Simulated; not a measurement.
Computed results, one entry a study.

SmPbCu: unfolded bands. Symmetry: P6_3/mmc, No. 194, hexagonal system. Conventional cell: a = 4.619 Å, b = 4.619 Å, c = 7.713 Å, α = 90.00°, β = 90.00°, γ = 120.00°. Pb has 3 Cu at 2.67 Å and 6 Sm at 3.29 Å nearest. Nearest to Sm lie 6 Cu at 3.29 Å and 6 Pb at 3.29 Å. Cu has 3 Pb at 2.67 Å and 6 Sm at 3.29 Å nearest. Farther neighbours are not listed. The calculation used DFT, LDA+U, plane-wave PAW, default files, scalar-relativistic, with cutoff 420 eV, 12×12×6 k-mesh, Fermi-Dirac occupations, smearing width 0.05 eV, collinear spin, photon energies (21.2, 150, 600, 1486.7, 8047.8) eV, gaussian fwhm 0.6 eV, lorentzian fwhm at zero 0.05 eV, lorentzian slope 0.03 eV per eV, sample temperature 300 K, light unpolarised, analyser angle 54.7 deg from the beam (unpolarised) or the polarisation (linear), emission gaussian fwhm 0.5 eV, DOS k mesh 12×12×6, DOS method tetrahedron, spectral half width 0.1 eV, supercell matrix ([1, 0, 0], [0, 1, 0], [0, 0, 2]), paw, starting moments 0 0 5 5 0.6 0.6 μB in one of its runs. The least gap of the main run, on its meshes and path is under 0.05 eV or none and the weight of the stored levels near the edges (6 eV each way at most) held by levels of under half a state is 23 %, in 10.8 levels a point. The strongest listed peak within 13 eV of the zero, at 1486.7 eV is 1.4 eV binding, mostly Sm 4f and the strongest listed peak within 13 eV of the zero, at 21.2 eV is 2.8 eV binding, mostly Cu 3d. The Sm 4f centre of the filled part is -1.39 eV (6.0 states an atom). It took 2 runs, 16 min in all on 4 threads of Intel Xeon Platinum 8488C (Sapphire Rapids), shared host (the runs of this entry). In SmPbCu, 44 % of the unfolded weight of the stored levels near the edges (6 eV each way at most) lies in levels of weight 0.8 or more, which follow one band of the small cell, and 23 % in levels under 0.5 (counting the strongest levels, 40 or so a point); close or degenerate levels can share a band's weight without a visible splitting, and the cell has no clear gap on its mesh. At 21.2 eV the valence spectrum has its highest listed peaks within 10.8 eV at 1.3 eV (mixed, Sm 4f leading) and 2.8 eV (Cu 3d). In doubt: a part-filled 4f shell, where there is one, can sit in one of many states, so energies may not be the lowest and differences between runs may mislead; derivatives with an open 4f shell can jump between states, which bears on forces and vibrations. The run is spin-polarised, with a total moment of 12.31 μB a cell (absolute 12.35). The program's warnings: filled band counts differ across k points, given moment on shells and moment headroom below auto. At 1486.7 eV the valence spectrum has its highest listed peaks within 13 eV at 1.4 eV (Sm 4f) and 2.7 eV (Cu 3d), and the deeper Pb 5d line at 16.3 eV is higher still (without the spin–orbit splitting that a measurement shows). Band theory can't give the multiplets or the screened and unscreened peaks that open f shells show in photoemission, so the f part is a rough guide. Spin–orbit coupling is left out, which matters for the heavy atoms here.

[Hosts, paths, dates, database ids (printed as entryN), source tags and the programs' standing remarks are cut or masked in the printed files.]

[Maps of the electrostatic potential energy from the program leave out the sawtooth potential of an applied field or a dipole correction, so their vacuum need not be flat; work functions include it.]
